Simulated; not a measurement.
# Mg_i (void) (+1) in a 54-atom cell of GaN (F-43m), part 2 of 2

One charge state (+1) of a interstitial in GaN (F-43m), run in a cell of 54 host atoms with 1 Mg put in.

Plane-wave PAW DFT, r2SCAN; relaxation and single points of a defect supercell at fixed charge in a uniform background.

So far: Starting point; Relaxing the atoms, r2SCAN.

## Step 3: Levels and charges at this geometry

Level of this step: plane-wave PAW DFT, r2SCAN; single point of a charged defect supercell on the structure relaxed with r2SCAN; PAW set soft_1.

This run also reports how far each state near the gap is spread, and the spin density at the nuclei.

File qp1_M1.point/input.yaml:

```yaml
crystal:
  checkpoint: "../qp1_M1.relax.run"
  host: checkpoint
total_charge: 1
basis:
  ecutwfc: 500
  xc_grid: 2
hamiltonian:
  xc: r2scan
  pseudopotentials: { kind: paw, paw: { folder: soft_1 } }
kpoints:
  mp_grid: { grid: [2, 2, 2], shift: [0.5, 0.5, 0.5] }
magnetization:
  spin_polarized: true
  initial_magnetization: 1
  spin_locking: { lock_magnetization: hard }
scf:
  occupations: { method: fixed }
  max_iter: 100
output:
  forces: true
  eigenvalues: true
  charged_corrections:
    epsilon: 6.0
    static_epsilon: 10.56
    defect_position: [0.25, 0.25, 0.916667]
  eigenstates: { localisation: true }
  populations: true
  efg: {}
checkpoint:
  read: "../qp1_M1.relax.run"
  write: "../qp1_M1.point.run"
  compress: false
  write_wavefunctions: false
  write_every: 100000
```

Command:

```sh
$ dft run input.yaml --threads 4 --pin off --max-ram 15073MiB --backend cpu --events-out ev --progress --plain --runs-dir out
```

Numbers of over 12 decimals in the logs are rounded to 6 here.

What it wrote:

```text
[...]
Warning: at least one further symmetry operation maps every atom of the structure, as the run holds it, onto an atom to within 2.59e-5 (fractional), and is not used: no operation is sought that the atoms, as the run holds them, miss by more than 2.00e-5, [...]
[...]
crystal.checkpoint: the structure is that of <dir>, a `relax` run, at its step 5: its result, under r2scan at a charge of 1 e; 55 atoms read, 0 with a starting moment; crystal.structure_sha256 for this input is
[...]
Crystal: 55 atoms, lattice volume = 614.353 Å³
Basis set: ecut = 500 eV, 15593 PW (Γ), exchange–correlation on 144×144×144 points (8 copies of the dense FFT grid, shifted against one another)
Bands: 303, of which v1, the nominal top of the filled ones, is band 248 counted from 1 (247 counted from 0)
Symmetry: 1 space group operations
[...]
k-points: 4 of 8 (time reversal used)
[...]
Stability of the state it starts from, as read at its close in the collinear treatment: not read, because the mixer in use, unlike msr1, does not test its closes by its own steps (another_mixer); its run was given moments
Starting moments: Σ|m| = 1 μB on 55 of 55 sites; this step starts from the density that it was given
[...]
SCF iter   1: F=—  HF=-114693.747044 eV  |F-HF|=—  |Δ(HF+E_count)|=         —  Δρ=4.08e-7 (↑4.06e-7 ↓4.08e-7)  dr2=3.12e-9  dr2_τ=1.61e-11  dr2_m=6.28e-12  M=1.000 μB ∫|m|=1.093 μB  β_m=1.20  ethr=2.00e-12  ⟨swp⟩=3.0  Hψ=5974  notcnv=0
[...]
SCF iter   2: F=-114693.747044 eV  HF=-114693.747044 eV  |F-HF|=2.24e-9  |Δ(HF+E_count)|=   2.27e-9  Δρ=3.08e-7 (↑3.07e-7 ↓3.08e-7)  dr2=1.88e-9  dr2_τ=9.63e-12  dr2_m=2.86e-13  M=1.000 μB ∫|m|=1.093 μB  ethr=1.00e-12  ⟨swp⟩=2.0  Hψ=4436  notcnv=0
SCF 1 converged in 2 iterations: F = -114693.747044 eV  dr2 = 1.88e-9
[...]
this state was not tested for a lower state beside it, because the mixer in use, unlike msr1, does not test its closes by its own steps (another_mixer; see scf.mixing.algorithm and scf.lower_state_search)
SCF converged after 2 iterations
Magnetization: 1.0000 μB (248.0000 up, 247.0000 down)
Absolute magnetization: 1.0494 μB (∫|ρ↑−ρ↓|, with the PAW one-centre terms)
[...]
Per-site moments (μB) at R_I (Å): [(0.00224838, 0.799625), (0.022851, 0.819833), (0.0019373, 0.799723), [... 52 left out ...]
Free energy (F): -114693.747044 eV
[...]
Internal energy: -114693.747044 eV  (E = F + TS)
E sigma→0 (E₀):  -114693.747044 eV
Fermi energy:    12.906875 (↑ 13.355950, ↓ 9.667922) eV
[...]
--- Forces (eV/Å), atoms counted from 1 ---
  atom   1  Ga     0.00042469     0.00009694    -0.00016804
  atom   2  N      0.00092860     0.00011681     0.00036633
  [... 4 atoms left out ...]
  atom   7  Ga     0.00140257    -0.00085138    -0.00155569
  atom   8  N      0.00160087     0.00033457     0.00062612
  [... 3 atoms left out ...]
  atom  12  N      0.00047792    -0.00070661     0.00066189
  [... 7 atoms left out ...]
  atom  20  N      0.00093733     0.00182706     0.00095035
  [... 3 atoms left out ...]
  atom  24  N      0.00084776     0.00006374     0.00101833
  atom  25  Ga    -0.00191083    -0.00175615    -0.00154693
  [... 3 atoms left out ...]
  atom  29  Ga    -0.00099690    -0.00097176     0.00201216
  atom  30  N      0.00052220     0.00020763     0.00237601
  [... 24 atoms left out ...]
  atom  55  Mg     0.00070978    -0.00122250     0.00120004
  max |Σ_I F_I| component: 3.43e-3 eV/Å
--- PAW observables at the nuclei: V_zz in 10²¹ V/m², potentials from the cell's mean, atoms counted from 1 ---
  [... 2 lines on atoms farther from the defect left out ...]
  atom   2  N  V_zz =    +1.826796   η = 0.1496   by run symmetry: allowed
            electrostatic potential = -517.966770 V   contact ρ = 1413.401801 e/Å³   contact ρ_s (e/Å³): all electrons +0.959112, valence +0.938441
  [... 8 lines on atoms farther from the defect left out ...]
  atom   7  Ga V_zz =   -13.872844   η = 0.0055   by run symmetry: allowed
[...]
atom   8  N  V_zz =    +1.907825   η = 0.1715   by run symmetry: allowed
[...]
atom  12  N  V_zz =    +1.826633   η = 0.1503   by run symmetry: allowed
[...]
atom  20  N  V_zz =    +1.907965   η = 0.1714   by run symmetry: allowed
[...]
atom  24  N  V_zz =    +1.826968   η = 0.1495   by run symmetry: allowed
[...]
atom  25  Ga V_zz =   -13.733186   η = 0.0003   by run symmetry: allowed
[...]
atom  29  Ga V_zz =   -13.873257   η = 0.0059   by run symmetry: allowed
[...]
atom  30  N  V_zz =    +1.907734   η = 0.1720   by run symmetry: allowed
[...]
atom  55  Mg V_zz =    +0.023772   η = 0.0440   by run symmetry: allowed
[...]
--- Charged-cell corrections in eV (Makov–Payne, q = +1.000 e, ε = 6.000 of the electrons, 10.560 with the ions) ---
[...]
E_corr1          = +0.407697  (monopole, q²α_M/2εL)
  F Makov-Payne    = n/a  (the rows are of the electrons' constant alone; dft place-levels tells what screens the charge)
[...]
--- Band table (eV; the first three rows and the last of 8) ---
[...]
[... further k-points left out ...]
--- Löwdin populations: 55 sites ---
  site symbol       q [e]    m [muB]
     0     Ga     12.1681     0.0125
     1      N      5.8670     0.0271
  [... 4 atoms left out ...]
     6     Ga     12.3022     0.0282
     7      N      5.8670     0.0271
  [... 3 atoms left out ...]
    11      N      5.8669     0.0271
  [... 7 atoms left out ...]
    19      N      5.8670     0.0270
  [... 3 atoms left out ...]
    23      N      5.8670     0.0271
    24     Ga     12.3033     0.0294
  [... 3 atoms left out ...]
    28     Ga     12.3021     0.0282
    29      N      5.8670     0.0271
  [... 24 atoms left out ...]
    54     Mg      8.2453     0.0033
  spilling = 0.001799 (of n_electrons = 495.000000)
```

Elapsed: 73 s, on 4 threads of AMD EPYC 7R13 (Zen 3), shared host; peak memory 5 GiB; 4.6 min of CPU time.

States next to the filling edge at the first k-point, on the run's own zero (eigenstates.tsv). The participation number counts the atoms that a state is spread over, of 55; bands count from 0.

| spin | band | energy (eV) | occupation | participation | largest share on | share |
| --- | --- | --- | --- | --- | --- | --- |
| down | 241 | 8.970 | 1.00 | 26.4 | N52 | 0.08 |
| down | 242 | 8.991 | 1.00 | 30.4 | N10 | 0.05 |
| down | 243 | 9.195 | 1.00 | 35.5 | N46 | 0.04 |
| down | 244 | 9.195 | 1.00 | 35.5 | N34 | 0.04 |
| down | 245 | 9.668 | 1.00 | 32.2 | N52 | 0.05 |
| down | 246 | 9.668 | 1.00 | 32.2 | N52 | 0.05 |
| down | 247 | 12.458 | 0.00 | 52.1 | Ga7 | 0.03 |
| down | 248 | 14.081 | 0.00 | 42.7 | Ga29 | 0.05 |
| down | 249 | 14.094 | 0.00 | 43.2 | Ga7 | 0.05 |
| down | 250 | 14.094 | 0.00 | 43.2 | Ga29 | 0.05 |
| down | 251 | 14.463 | 0.00 | 49.1 | Ga27 | 0.03 |
| up | 242 | 8.955 | 1.00 | 30.2 | N10 | 0.05 |
| up | 243 | 9.157 | 1.00 | 35.2 | N46 | 0.04 |
| up | 244 | 9.157 | 1.00 | 35.2 | N34 | 0.04 |
| up | 245 | 9.629 | 1.00 | 31.9 | N52 | 0.05 |
| up | 246 | 9.629 | 1.00 | 31.9 | N52 | 0.05 |
| up | 247 | 12.373 | 1.00 | 51.5 | Ga7 | 0.03 |
| up | 248 | 13.994 | 0.00 | 41.7 | Ga29 | 0.05 |
| up | 249 | 14.014 | 0.00 | 42.4 | Ga7 | 0.05 |
| up | 250 | 14.014 | 0.00 | 42.4 | Ga29 | 0.05 |
| up | 251 | 14.409 | 0.00 | 48.9 | Ga27 | 0.03 |
| up | 252 | 14.525 | 0.00 | 33.1 | Ga29 | 0.08 |

Valence electrons by atom (Löwdin), nearest atoms first, with the excess over far atoms of the same element, which can also hold differences between inequivalent host sites (the log counts sites from 0):

| atom | distance from the centre (Å) | electrons | excess |
| --- | --- | --- | --- |
| Mg55 | 0.01 | 8.245 | - |
| N8 | 2.18 | 5.867 | 0.068 |
| N30 | 2.19 | 5.867 | 0.068 |
| N20 | 2.19 | 5.867 | 0.068 |
| N12 | 2.19 | 5.867 | 0.068 |
| N2 | 2.19 | 5.867 | 0.068 |
| N24 | 2.20 | 5.867 | 0.068 |
| Ga25 | 2.23 | 12.303 | 0.153 |

The atoms' spheres hold 0.60 of the 1 μB, none over 0.03 μB.

Isotropic hyperfine couplings from the contact spin densities (Fermi contact term with core polarisation, no dipolar part), the largest:

| atom | isotope | distance from the centre (Å) | contact spin density (e/Å³) | A (MHz) |
| --- | --- | --- | --- | --- |
| Ga25 | 69Ga | 2.23 | 2.56 | 407.6 |
| Ga29 | 69Ga | 2.24 | 2.43 | 387.6 |
| Ga7 | 69Ga | 2.23 | 2.43 | 387.5 |
| Ga19 | 69Ga | 2.24 | 2.43 | 387.3 |
| Ga11 | 69Ga | 3.73 | 0.749 | 119.3 |
| Ga1 | 69Ga | 3.74 | 0.748 | 119.3 |
| Ga23 | 69Ga | 3.74 | 0.748 | 119.3 |
| Ga9 | 69Ga | 3.72 | 0.708 | 112.9 |
| Ga35 | 69Ga | 3.73 | 0.708 | 112.9 |
| Ga13 | 69Ga | 3.72 | 0.708 | 112.9 |

From the caveats of place-levels on the r2SCAN run of this state at a 2×2×2 shifted mesh, each cut to its opening words:

- charge +1 (1 μB): it parts from the run at its places by a charge that spreads by about 2.6 Å along one vector (1.3 Å or more is wide), by its potential at epsilon 6, taken for [...]
- charge +1 (1 μB): a band-filling correction moves a carrier to the host's band edge, which changes its energy by -0.642 eV
- charge +1 (1 μB): its alignment with the host at atomic sites is doubtful: the mean over the far sites moves by -0.1792 eV from their farther parts to their nearer, more than [...]
- charge +1 (1 μB): flagged: stability check not made

## Step 4: What came out

- charge: +1
- total moment: 1.00 μB, locked in the input
- energy gained in the first finished relaxation of this state as set up: 7.48 eV, from the start as set up
- largest displacement from the places given at the start: 0.29 Å
- neighbours of Mg55: N 2.19, N 2.19, N 2.19, N 2.19, N 2.19, N 2.19, Ga 2.23, Ga 2.23, Ga 2.23, Ga 2.23 Å
- states at the filling edge: highest filled above lowest empty

In words: At charge +1 the cell relaxes by 7.48 eV from its start (a figure that depends in part on that start) in its first finished relaxation; after the last one (r2SCAN) atoms stand up to 0.29 Å from the places given at the start. place-levels (r2SCAN) holds charge +1 at 1 μB, and puts (+2/+1) at 2.20 eV (with band filling) (no change of the lowest state) and (+1/0) at 2.17 eV (with band filling) (no change of the lowest state) above the valence top, with a gap of 2.17 eV. The energy fell by 7.482 eV from the randomly displaced start; against the sites as typed, Ga25 ends farthest off, by 0.29 Å, once the mean shift is taken out. Against a neutral run at the same places, place-levels reads the difference in charge as wide (2.63 Å where it is widest against the cell, wide from 1.35 Å); the carrier so read can be that of either run. Under r2SCAN at a 2×2×2 shifted mesh, the highest filled level lies above the lowest empty one, over k-points or spin channels, which fixed occupations don't describe. Under r2SCAN at a 2×2×2 shifted mesh, the place-levels run that reads this state adds a band-filling term of -0.64 eV, which it does where it finds carriers beyond a band edge of the host. Under r2SCAN the spin or a carrier reads as spread out; as far as it is, those hyperfine couplings shrink as the cell grows and aren't those of a centre alone. What this leaves open: r2SCAN makes the gap too small and tends to spread out bound carriers.

[Logs are printed without paths, hosts, clocks, repeated set-up lines and the standing remarks that a program may print on its own settings, such as how far it seeks lower states.]

[Hosts, paths, dates, database ids (printed as entryN), source tags and the programs' standing remarks are cut or masked in the printed files.]

[A defect's name tells the site on which it was built; relaxed atoms can leave that site.]

[For some hosts the program warned that the k-mesh of the response run may be too coarse for force constants and the static dielectric constant; such warnings are not shown here.]
